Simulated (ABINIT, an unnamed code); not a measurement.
# How the form of the self-energy moves the gap of RbBr (Pm-3m), part 2 of 2

Wanted: the gap of RbBr (Pm-3m) under several approximations, with cost.

ABINIT 10.8.3.22 (patched build); LDA and many-body steps on it, plane waves. Known limits of the many-body steps: not at the basis limit; no spin-orbit coupling; coarse k mesh.

So far. Step 5 (G0W0, von der Linden-Horsch plasmon pole): Against G0W0 in ABINIT (4×4×4 mesh, 54 bands, screening to 114.3 eV, Godby-Needs plasmon pole), the gap moves by +0.082 eV. Step 6 (G0W0, Hybertsen-Louie plasmon pole): Against G0W0 in ABINIT (4×4×4 mesh, 54 bands, screening to 114.3 eV, Godby-Needs plasmon pole), the gap moves by +0.136 eV.

## Step 7: One-shot COHSEX

This step: one-shot COHSEX on LDA, plane waves, norm-conserving pseudopotentials.

run.abi

```
acell 3*1.0 Angstrom
rprim 
  4.126077300000 0.000000000000 0.000000000000
  0.000000000000 4.126077300000 0.000000000000
  0.000000000000 0.000000000000 4.126077300000
ntypat 2
znucl 37 35
natom 2
typat 1 2
xred 
  0.000000000000 0.000000000000 0.000000000000
  0.500000000000 0.500000000000 0.500000000000
pp_dirpath "pseudos"
pseudos "Rb.upf, Br.upf"
ecut 18
ngkpt 4 4 4
nshiftk 1
shiftk 0 0 0
kptopt 1
chksymbreak 0
istwfk *1
occopt 1
irdwfk 1
optdriver 4
nband 54
gwcalctyp 7
ecutsigx 18
symsigma 1
nkptgw 2
kptgw 
  0.5000000000 0.5000000000 0.0000000000
  0.0000000000 0.0000000000 0.0000000000
bdgw 
  6 10
  6 11
ecuteps 4.2
irdscr 1
indata_prefix "in"
outdata_prefix "out"
tmpdata_prefix "tmp"
```

Run with:

```sh
$ abinit run.abi > log
```

Numbers of over 12 decimals in the logs are rounded to 6 here.

The log of the run:

```text
.Version 10.8.3.22 of ABINIT. v10.8.2 released Aug 2026.

 Symmetries : space group Pm -3 m (#221); Bravais cP (primitive cubic)
[... echo of the input left out ...]
== DATASET  1 ==================================================================
-   mpi_nproc: 1, omp_nthreads: -1 (-1 if OMP is not activated)

--- !DatasetInfo
iteration_state: {dtset: 1, }
dimensions: {natom: 2, nkpt: 10, mband: 54, nsppol: 1, nspinor: 1, nspden: 1, mpw: 1750, }
cutoff_energies: {ecut:  18.0, pawecutdg:  -1.0, }
[...]
Band     E0 <VxcDFT>   SigX SigC(E0)      Z dSigC/dE  Sig(E)    E-E0       E
[...]
10   5.256  -7.801  -3.306  -3.956   1.000   0.000  -7.263   0.538   5.794
       11   5.256  -7.801  -3.306  -3.956   1.000   0.000  -7.263   0.538   5.794

== END DATASET(S) ==============================================================
================================================================================

 -outvars: echo values of variables after computation  --------
           etotal      0.0000000000E+00
            nband          54
             nkpt          10
          spgroup         221
 [... the other variables as echoed above ...]

 Calculation completed.
```

This step gave:

- quasiparticle gap on the points computed: 7.337 eV
- starting gap on the mesh: 3.673 eV
- k of the valence top: 0.5, 0.5, 0
- k of the conduction bottom: 0, 0, 0
- least direct quasiparticle gap on the computed points: 7.546 eV

Against G0W0 in ABINIT (4×4×4 mesh, 54 bands, screening to 114.3 eV, Godby-Needs plasmon pole), the gap moves by +1.215 eV.

## Step 8: One-shot Hartree-Fock

This step: one-shot Hartree-Fock on LDA, plane waves, norm-conserving pseudopotentials.

Changes to run.abi since step 7:

```diff
@@ -24,4 +24,4 @@
 optdriver 4
-nband 54
-gwcalctyp 7
+nband 12
+gwcalctyp 5
 ecutsigx 18
@@ -35,4 +35,4 @@
   6 11
-ecuteps 4.2
-irdscr 1
+ixc_sigma 40
+fftgw 31
 indata_prefix "in"
```

Run with:

```sh
$ abinit run.abi > log
```

The log of the run:

```text
.Version 10.8.3.22 of ABINIT. v10.8.2 released Aug 2026.

 Symmetries : space group Pm -3 m (#221); Bravais cP (primitive cubic)
[... echo of the input left out ...]
== DATASET  1 ==================================================================
-   mpi_nproc: 1, omp_nthreads: -1 (-1 if OMP is not activated)

--- !DatasetInfo
iteration_state: {dtset: 1, }
dimensions: {natom: 2, nkpt: 10, mband: 12, nsppol: 1, nspinor: 1, nspden: 1, mpw: 1750, }
cutoff_energies: {ecut:  18.0, pawecutdg:  -1.0, }
[...]
Band     E0 <VxcDFT>   SigX SigC(E0)      Z dSigC/dE  Sig(E)    E-E0       E
[...]
10   5.256  -7.801  -3.306   0.000   1.000   0.000  -3.306   4.494   9.751
       11   5.256  -7.801  -3.306   0.000   1.000   0.000  -3.306   4.494   9.751

== END DATASET(S) ==============================================================
================================================================================

 -outvars: echo values of variables after computation  --------
           etotal      0.0000000000E+00
            nband          12
             nkpt          10
          spgroup         221
 [... the other variables as echoed above ...]

 Calculation completed.
```

This step gave:

```
quasiparticle gap on the points computed              : 11.80 eV
starting gap on the mesh                              : 3.673 eV
k of the valence top                                  : 0.5, 0.5, 0
k of the conduction bottom                            : 0, 0, 0
least direct quasiparticle gap on the computed points : 11.98 eV
```

Against G0W0 in ABINIT (4×4×4 mesh, 54 bands, screening to 114.3 eV, Godby-Needs plasmon pole), the gap moves by +5.677 eV.

## Step 9: Screening, 4×4×4 mesh, 54 bands, screening to 114.3 eV

This step: RPA screening on LDA, plane waves, norm-conserving pseudopotentials.

Changes to run.abi since step 8:

```diff
@@ -23,16 +23,14 @@
 irdwfk 1
-optdriver 4
-nband 12
-gwcalctyp 5
-ecutsigx 18
-symsigma 1
-nkptgw 2
-kptgw 
-  0.5000000000 0.5000000000 0.0000000000
-  0.0000000000 0.0000000000 0.0000000000
-bdgw 
-  6 10
-  6 11
-ixc_sigma 40
-fftgw 31
+optdriver 3
+nband 54
+ecuteps 4.2
+inclvkb 2
+awtr 1
+symchi 1
+gwcalctyp 2
+nfreqre 16
+freqremax 40 eV
+nfreqim 8
+spmeth 1
+nomegasf 120
 indata_prefix "in"
```

Run with:

```sh
$ abinit run.abi > log
```

The log of the run:

```text
.Version 10.8.3.22 of ABINIT. v10.8.2 released Aug 2026.

 Symmetries : space group Pm -3 m (#221); Bravais cP (primitive cubic)
[... echo of the input left out ...]
== DATASET  1 ==================================================================
-   mpi_nproc: 1, omp_nthreads: -1 (-1 if OMP is not activated)

--- !DatasetInfo
iteration_state: {dtset: 1, }
dimensions: {natom: 2, nkpt: 10, mband: 54, nsppol: 1, nspinor: 1, nspden: 1, mpw: 1750, }
cutoff_energies: {ecut:  18.0, pawecutdg:  -1.0, }
electrons: {nelect:   1.60000000E+01, charge:   0.00000000E+00, occopt:   1.00000000E+00, tsmear:   1.00000000E-02, }

 SCREENING: Calculation of the susceptibility and dielectric matrices

 Based on a program developped by R.W. Godby, V. Olevano, G. Onida, and L. Reining.
 Incorporated in ABINIT by V. Olevano, G.-M. Rignanese, and M. Torrent.
.Using double precision arithmetic ; gwpc =  8

[... cell and pseudopotentials left out ...]
--------------------------------------------------------------------------------

 ==== K-mesh for the wavefunctions ====
 Number of points in the irreducible wedge :    10
[... list of points left out ...]
 Together with 48 symmetry operations and time-reversal symmetry
 yields    64 points in the full Brillouin Zone.

 ==== Q-mesh for the screening function ====
 Number of points in the irreducible wedge :    10
[... list of points left out ...]
 Together with 48 symmetry operations and time-reversal symmetry
 yields    64 points in the full Brillouin Zone.

 setmesh: FFT mesh size selected  =    24x   24x   24
          total number of points  =        13824

 vcoul_init : cutoff-mode = AUXILIARY_FUNCTION
 q-points for optical limit:   1
     1)      0.000010    0.000020    0.000030

- screening: taking advantage of time-reversal symmetry
- Maximum band index for partially occupied states nbvw = 8
- Remaining bands to be divided among processors   nbcw = 46
- Number of bands treated by each node ~46

 Number of electrons calculated from density =   16.0000; Expected =   16.0000
 average of density, n =  0.033753
 r_s =    1.9196
 omega_plasma =   17.7219 [eV]

 calculating chi0 at frequencies [eV] :
  1    0.000000E+00    0.000000E+00
  2    2.666667E+00    0.000000E+00
  3    5.333333E+00    0.000000E+00
[...]
23    0.000000E+00    4.513470E+01
 24    0.000000E+00    6.355014E+01

--------------------------------------------------------------------------------
  q-point number  1        q = ( 0.000000, 0.000000, 0.000000) [r.l.u.]
--------------------------------------------------------------------------------
[... chi0 elements left out ...]
  [... further frequencies ...]

 No. of calculated frequencies >  15, stop printing
 For q-point:  0.000010 0.000020 0.000030
  dielectric constant =   2.8571
  dielectric constant without local fields =   3.3924

  Average fulfillment of the sum rule on Im[epsilon] for q-point    1 :     68.51  [%]
[... wings left out ...]
  q-point number  2        q = ( 0.250000, 0.000000, 0.000000) [r.l.u.]
--------------------------------------------------------------------------------
[... chi0 elements left out ...]
  [... further frequencies ...]

 No. of calculated frequencies >  15, stop printing
  Average fulfillment of the sum rule on Im[epsilon] for q-point    2 :     86.91  [%]

 [... 8 further q-points ...]
```

Numbers from this step:

```
ε∞ with local fields, on this mesh, along the program's q direction : 2.857
the same without local fields                                       : 3.392
plasma frequency                                                    : 17.72 eV
plane waves in the screening matrix                                 : 179
```

## Step 10: G0W0, contour deformation

This step: G0W0 on LDA, plane waves, norm-conserving pseudopotentials.

Changes to run.abi since step 9:

```diff
@@ -23,14 +23,16 @@
 irdwfk 1
-optdriver 3
+optdriver 4
 nband 54
+gwcalctyp 2
+ecutsigx 18
+symsigma 1
+nkptgw 2
+kptgw 
+  0.5000000000 0.5000000000 0.0000000000
+  0.0000000000 0.0000000000 0.0000000000
+bdgw 
+  6 10
+  6 11
 ecuteps 4.2
-inclvkb 2
-awtr 1
-symchi 1
-gwcalctyp 2
-nfreqre 16
-freqremax 40 eV
-nfreqim 8
-spmeth 1
-nomegasf 120
+irdscr 1
 indata_prefix "in"
```

Run with:

```sh
$ abinit run.abi > log
```

The log of the run:

```text
.Version 10.8.3.22 of ABINIT. v10.8.2 released Aug 2026.

 Symmetries : space group Pm -3 m (#221); Bravais cP (primitive cubic)
[... echo of the input left out ...]
== DATASET  1 ==================================================================
-   mpi_nproc: 1, omp_nthreads: -1 (-1 if OMP is not activated)

--- !DatasetInfo
iteration_state: {dtset: 1, }
dimensions: {natom: 2, nkpt: 10, mband: 54, nsppol: 1, nspinor: 1, nspden: 1, mpw: 1750, }
cutoff_energies: {ecut:  18.0, pawecutdg:  -1.0, }
[...]
Band     E0 <VxcDFT>   SigX SigC(E0)      Z dSigC/dE  Sig(E)    E-E0       E
[...]
11   5.256  -7.801  -3.306  -2.856   0.849  -0.177  -6.409   1.392   6.648
       11   0.000   0.000   0.000  -0.000   0.000   0.000  -0.000  -0.000  -0.000

== END DATASET(S) ==============================================================
================================================================================

 -outvars: echo values of variables after computation  --------
           etotal      0.0000000000E+00
            nband          54
             nkpt          10
          spgroup         221
 [... the other variables as echoed above ...]

 Calculation completed.
```

This step gave:

- G0W0 gap on the points computed: 6.083 eV
- starting gap on the mesh: 3.673 eV
- k of the valence top: 0.5, 0.5, 0
- k of the conduction bottom: 0, 0, 0
- least direct G0W0 gap on the computed points: 6.26 eV

Against G0W0 in ABINIT (4×4×4 mesh, 54 bands, screening to 114.3 eV, Godby-Needs plasmon pole), the gap moves by −0.039 eV.

## Step 11: The runs together

```
                                     run   mesh  bands  screening cutoff (eV)  DFT gap (eV)  gap on the mesh (eV)  direct (eV)  ε∞ used
          G0W0, Godby-Needs plasmon pole  4×4×4     54                  114.3         3.673                 6.122        6.298     2.85
G0W0, von der Linden-Horsch plasmon pole  4×4×4     54                  114.3         3.673                 6.204        6.389     2.85
      G0W0, Hybertsen-Louie plasmon pole  4×4×4     54                  114.3         3.673                 6.258        6.434     2.85
                         one-shot COHSEX  4×4×4     54                  114.3         3.673                 7.337        7.546     2.85
                   one-shot Hartree-Fock  4×4×4      -                      -         3.673                11.799       11.985        -
               G0W0, contour deformation  4×4×4     54                  114.3         3.673                 6.083        6.260     2.86
```

## Step 12: Results

| Quantity | Value |
| --- | --- |
| G0W0, Godby-Needs plasmon pole | 6.122 eV |
| G0W0, von der Linden-Horsch plasmon pole | 6.204 eV |
| G0W0, Hybertsen-Louie plasmon pole | 6.258 eV |
| one-shot COHSEX | 7.337 eV |
| one-shot Hartree-Fock | 11.799 eV |
| G0W0, contour deformation | 6.083 eV |
| known limits | not at the basis limit; no spin-orbit coupling; coarse k mesh |

G0W0, von der Linden-Horsch plasmon pole: +0.082 eV against G0W0, Godby-Needs plasmon pole. G0W0, Hybertsen-Louie plasmon pole: +0.136 eV against G0W0, Godby-Needs plasmon pole. One-shot COHSEX: +1.215 eV against G0W0, Godby-Needs plasmon pole. One-shot Hartree-Fock: +5.677 eV against G0W0, Godby-Needs plasmon pole. G0W0, contour deformation: −0.039 eV against G0W0, Godby-Needs plasmon pole. Bare exchange alone opens the gap to 11.80 eV; against G0W0, correlation takes back 5.68 eV. Static COHSEX lies above G0W0: it lacks the factor Z and overstates the Coulomb hole of the filled states. Bands and cutoff are finite, so the gap is not at the basis limit. The miss can reach some tenths of an eV and take either sign; the mesh is an error of its own. In the G0W0 runs levels were corrected at 2 k points alone, so a gap called «on the mesh» is the least over those, and an edge elsewhere would be missed. The 4×4×4 mesh is coarse for this cell, which bears on the long-range parts of exchange and screening. The many-body steps are scalar-relativistic: spin-orbit coupling is not in them.

[Paths, hosts, dates, memory and timing lines, banners, echoed tables and standing remarks are left out of the program output.]

[Logs are printed without paths, hosts, clocks, repeated set-up lines and the standing remarks that a program may print on its own settings, such as how far it seeks lower states.]

[Runs of the session that timed out or met a known fault of the program may be left out.]

[Hosts, paths, dates, database ids (printed as entryN), source tags and the programs' standing remarks are cut or masked in the printed files.]

[G0W0 gaps are taken among the corrected bands and points alone; a level outside them can change the order at an edge.]

[Where the unnamed code stands beside ABINIT at settings called matched, ABINIT's density can come from a denser mesh and the files from another edition; pairs whose starting gaps differed by over 0.03 eV were left out, so agreement reads better than it is.]
